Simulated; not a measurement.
# Screening of the Cu d repulsion U and Hund's J in I-4 LiCuPO₄

I want a hand check on the interaction parameters of LiCuPO₄ in the I-4 structure. A lattice model of its Cu d electrons needs a repulsion $U$ and a Hund exchange $J$. How far does screening reduce their bare values, and why does it reduce $J$ much less than $U$? I treat the crystal as a computed structure and do not assume that this phase has been made.

## What has to be screened

The non-magnetic parent calculation has an odd number of electrons per cell, so it leaves a partly filled band and is metallic. The model will treat the electrons of the target d bands explicitly, so their mutual transitions must not screen $U$ as well. Constrained RPA leaves these transitions out of $\varepsilon_r$:

$$U=\langle\phi\phi|\varepsilon_r^{-1}v|\phi\phi\rangle .$$

I write $e^2$ for $e^2/4\pi\varepsilon_0$. My first approximation is a homogeneous medium, in which $\varepsilon_r^{-1}$ depends only on the wavenumber $q$. With $v(q)=4\pi e^2/q^2$ and the orbital density's form factor $f(q)$,

$$U=\int\!\frac{4\pi q^2\,dq}{(2\pi)^3}\,\frac{4\pi e^2}{q^2}\,|f|^2\varepsilon_r^{-1}(q)=\frac{2e^2}{\pi}\int_0^\infty |f|^2\,\varepsilon_r^{-1}(q)\,dq .$$

The second approximation is a round Gaussian density, $\propto\exp(-r^2/2\sigma^2)$, for which $|f|^2=\exp(-\sigma^2q^2)$. Without screening the integral is $\sqrt\pi/2\sigma$, so

$$V_0=\frac{e^2}{\sqrt\pi\,\sigma}.$$

I fix $\sigma$ from the computed $V_0$. This gives the model the right bare repulsion by construction and leaves only the screening to be tested.

| quantity | symbol | value | unit | origin |
| --- | --- | --- | --- | --- |
| volume of the cell | $V$ | 84.51 | Å³ | from the cell |
| valence electrons in the cell: 1 Li × 1 + 1 Cu × 1 + 1 P × 5 + 4 O × 6 (filled d shells not counted) | $N$ | 31 | – | counted from the periodic table |
| bare on-site repulsion, mean over the orbitals of the metal shell | $V_0$ | 17.50 | eV | computed [1] |
| bare Hund exchange | $J_0$ | 0.591 | eV | computed [1] |
| long-wave limit of the constrained inverse dielectric function | $\varepsilon_r^{-1}(0)$ | 0.325 | – | computed [1] |

[1] Computed: unnamed code, constrained RPA on LDA, plane waves, PAW.

Constants: $\hbar^2/2m_0$ = 3.81 eV Å²; $e^2/4\pi\varepsilon_0$ = 14.4 eV Å; $a_B$ = 0.52918 Å.

Starting structures of one or more of the runs came from the Materials Project.

$$\sigma=\frac{14.4\ \text{eV Å}}{\sqrt\pi\times17.50\ \text{eV}}=0.4642\ \text{Å}$$

## Simple division

If the long-wave screening acted at every $q$, it would come out of the integral:

$$\varepsilon_r(0)=\frac{1}{0.325}=3.08,\qquad U^{(0)}=17.50\times0.325=5.69\ \text{eV}.$$

In a homogeneous medium whose $\varepsilon_r^{-1}(q)$ rises from its long-wave value towards one, this is a lower bound on $U$.

## Screening that fades with wavenumber

To let the screening fade, I replace all transitions by one oscillator of energy $E_q$ that carries the whole oscillator strength, so that $\varepsilon_r(q)-1=(\hbar\omega_p)^2/E_q^2$. For $E_q^2$ I add three terms, which give the long-wave constant, Thomas-Fermi screening and the free-electron limit at large $q$:

$$E_q^2=\frac{(\hbar\omega_p)^2}{\varepsilon_r(0)-1}+(\hbar\omega_p)^2\frac{q^2}{q_{TF}^2}+\left(\frac{\hbar^2q^2}{2m_0}\right)^2 .$$

Hence

$$\varepsilon_r(q)=1+\left[\frac{1}{\varepsilon_r(0)-1}+\frac{q^2}{q_{TF}^2}+\left(\frac{\hbar^2q^2/2m_0}{\hbar\omega_p}\right)^2\right]^{-1}.$$

The sum is an interpolation, not a derived spectrum. Its parameters follow from the mean valence density:

$$n=\frac{31}{84.51\ \text{Å}^3}=0.3668\ \text{Å}^{-3}$$

The count puts ten electrons in the Cu d shell, whereas Cu²⁺ has nine. Moving one electron changes $n$ by about 3 %, which is harmless here.

$$\hbar\omega_p=\sqrt{8\pi n\,e^2\,\frac{\hbar^2}{2m_0}}=\sqrt{9.219\times14.4\times3.81}\ \text{eV}=22.49\ \text{eV}$$

$$q_{TF}=\sqrt{\frac{4(3\pi^2n)^{1/3}}{\pi a_B}}=\sqrt{\frac{4\times10.86^{1/3}}{1.662}}\ \text{Å}^{-1}=2.308\ \text{Å}^{-1}$$

I do the integral by the midpoint rule, with intervals of 0.5 Å⁻¹ from zero to 5.5 Å⁻¹. Beyond that the form factor leaves nothing that matters.

form factor and single-pole inverse dielectric function at the centres of intervals of 0.5 1/Å (from the two formulas):

| q (1/Å) | exp(−σ²q²) | 1/ε(q) | product |
| --- | --- | --- | --- |
| 0.25 | 0.987 | 0.330 | 0.326 |
| 0.75 | 0.886 | 0.373 | 0.330 |
| 1.25 | 0.714 | 0.458 | 0.327 |
| 1.75 | 0.517 | 0.570 | 0.295 |
| 2.25 | 0.336 | 0.684 | 0.230 |
| 2.75 | 0.196 | 0.780 | 0.153 |
| 3.25 | 0.103 | 0.850 | 0.0873 |
| 3.75 | 0.0483 | 0.898 | 0.0434 |
| 4.25 | 0.0204 | 0.930 | 0.0190 |
| 4.75 | 0.00774 | 0.951 | 0.00736 |
| 5.25 | 0.00263 | 0.965 | 0.00254 |

The last column adds up to 1.82, so

$$U^{(1)}=\frac{2\times14.4}{\pi}\times1.82\times0.5=8.34\ \text{eV}.$$

As a check on the step width, the form-factor column summed in the same way returns $V_0$.

## Why J is different

For $J$ the density is the product $\phi_a\phi_b$ of two orthogonal orbitals. Its total charge is zero, so its form factor vanishes at $q=0$, just where the medium screens best.

The simplest Gaussian density of multipole order $l$, $r^lY_{lm}\exp(-r^2/2\sigma^2)$, has a squared form factor proportional to $q^{2l}\exp(-\sigma^2q^2)$. Setting the derivative to zero gives a peak at $q=\sqrt l/\sigma$. The case $l=1$ sets the scale:

$$q_J=\frac1\sigma=\frac{1}{0.4642\ \text{Å}}=2.15\ \text{Å}^{-1}.$$

Products of two different pure d orbitals contain only $l=2$ and $l=4$. I replace the spread of wavenumbers by the single value $2q_J=4.30$ Å⁻¹, the peak for $l=4$:

$$\frac{1}{3.08-1}+\left(\frac{4.30}{2.308}\right)^2=3.952,\qquad \left(\frac{3.81\times4.30^2}{22.49}\right)^2=3.132^2=9.812$$

$$J^{(1)}=\frac{0.591\ \text{eV}}{1+1/(3.952+9.812)}=0.55\ \text{eV}$$

| step | symbol | value | unit |
| --- | --- | --- | --- |
| valence-electron density | $n$ | 0.3668 | 1/Å³ |
| free-electron plasma energy | $\hbar\omega_p$ | 22.49 | eV |
| width parameter of the orbital | $\sigma$ | 0.4642 | Å |
| long-wave dielectric constant | $\varepsilon_r(0)$ | 3.08 | – |
| simple division | $U^{(0)}$ | 5.69 | eV |
| Thomas-Fermi wavenumber | $q_{TF}$ | 2.308 | 1/Å |
| sum of the products | $\sum$ | 1.82 | – |
| homogeneous model | $U^{(1)}$ | 8.34 | eV |
| wavenumber at which q²exp(−σ²q²) peaks | $q_J$ | 2.15 | 1/Å |
| J screened by the model at twice that wavenumber | $J^{(1)}$ | 0.55 | eV |

## Against constrained RPA

The reference is a constrained-RPA calculation on LDA bands, not a measurement.

| quantity | this estimate | held against | unit | estimate less reference |
| --- | --- | --- | --- | --- |
| simple division, against the constrained-RPA U | 5.69 | 4.98 (a) | eV | +0.710 (+14.3 %) |
| homogeneous model, against the same | 8.34 | 4.98 (a) | eV | +3.36 (+67 %) |
| J, against the constrained-RPA J | 0.55 | 0.45 (a) | eV | +0.100 (+22 %) |

(a) Full calculation, as in [1].

The full calculation reduces the repulsion by a factor of about 3.5, while $J$ keeps about three quarters of its bare value. The estimates reproduce this contrast, but all three lie too high.

For $J$, my choice of wavenumber could account for much of the miss. The $l=2$ peak lies near 3 Å⁻¹, where the table puts $\varepsilon_r^{-1}$ at roughly 0.8. Using it would bring $J$ to a little under 0.5 eV and remove about half the miss or more.

For $U$, no choice of density can rescue the homogeneous model. Raising $n$ without limit makes the screening equally strong at all $q$, and $U^{(1)}$ then falls only to $U^{(0)}$. That could recover at most 2.65 eV of the 3.36 eV miss. The remaining 0.71 eV lies below the bound and has to come from the inhomogeneity of the crystal.

## What the miss says about LiCuPO₄

The polarisable charge is not spread evenly over the cell. Transitions between oxygen p and Cu d states sit at and around the copper site, and they screen a charge there more strongly than the cell average suggests. The simple division comes closer than the more detailed model because it makes two errors of opposite sign: it keeps long-wave screening at short distances, and it misses this local response.

The reference has a bias of its own. LDA usually places oxygen p and empty Cu d states too close together, which strengthens these transitions and probably makes its $U$ too low. Since $\varepsilon_r(0)$ comes from the same bands, the comparison cannot reveal that error.

For use in a lattice model, I would take neither hand value of $U$ in place of the full one. The full $U$ and $J$ belong to the chosen orbitals and energy window, and $U$ is the static value; above the plasmon energy it rises back towards $V_0$.

The run (SCF and constrained RPA, LDA, LiCuPO4, 7 atoms, k-mesh 6×6×6, cutoff 420 eV, screening k-mesh 4×4×4) took 6.3 min on 4 threads of Arm Neoverse V2, shared host.
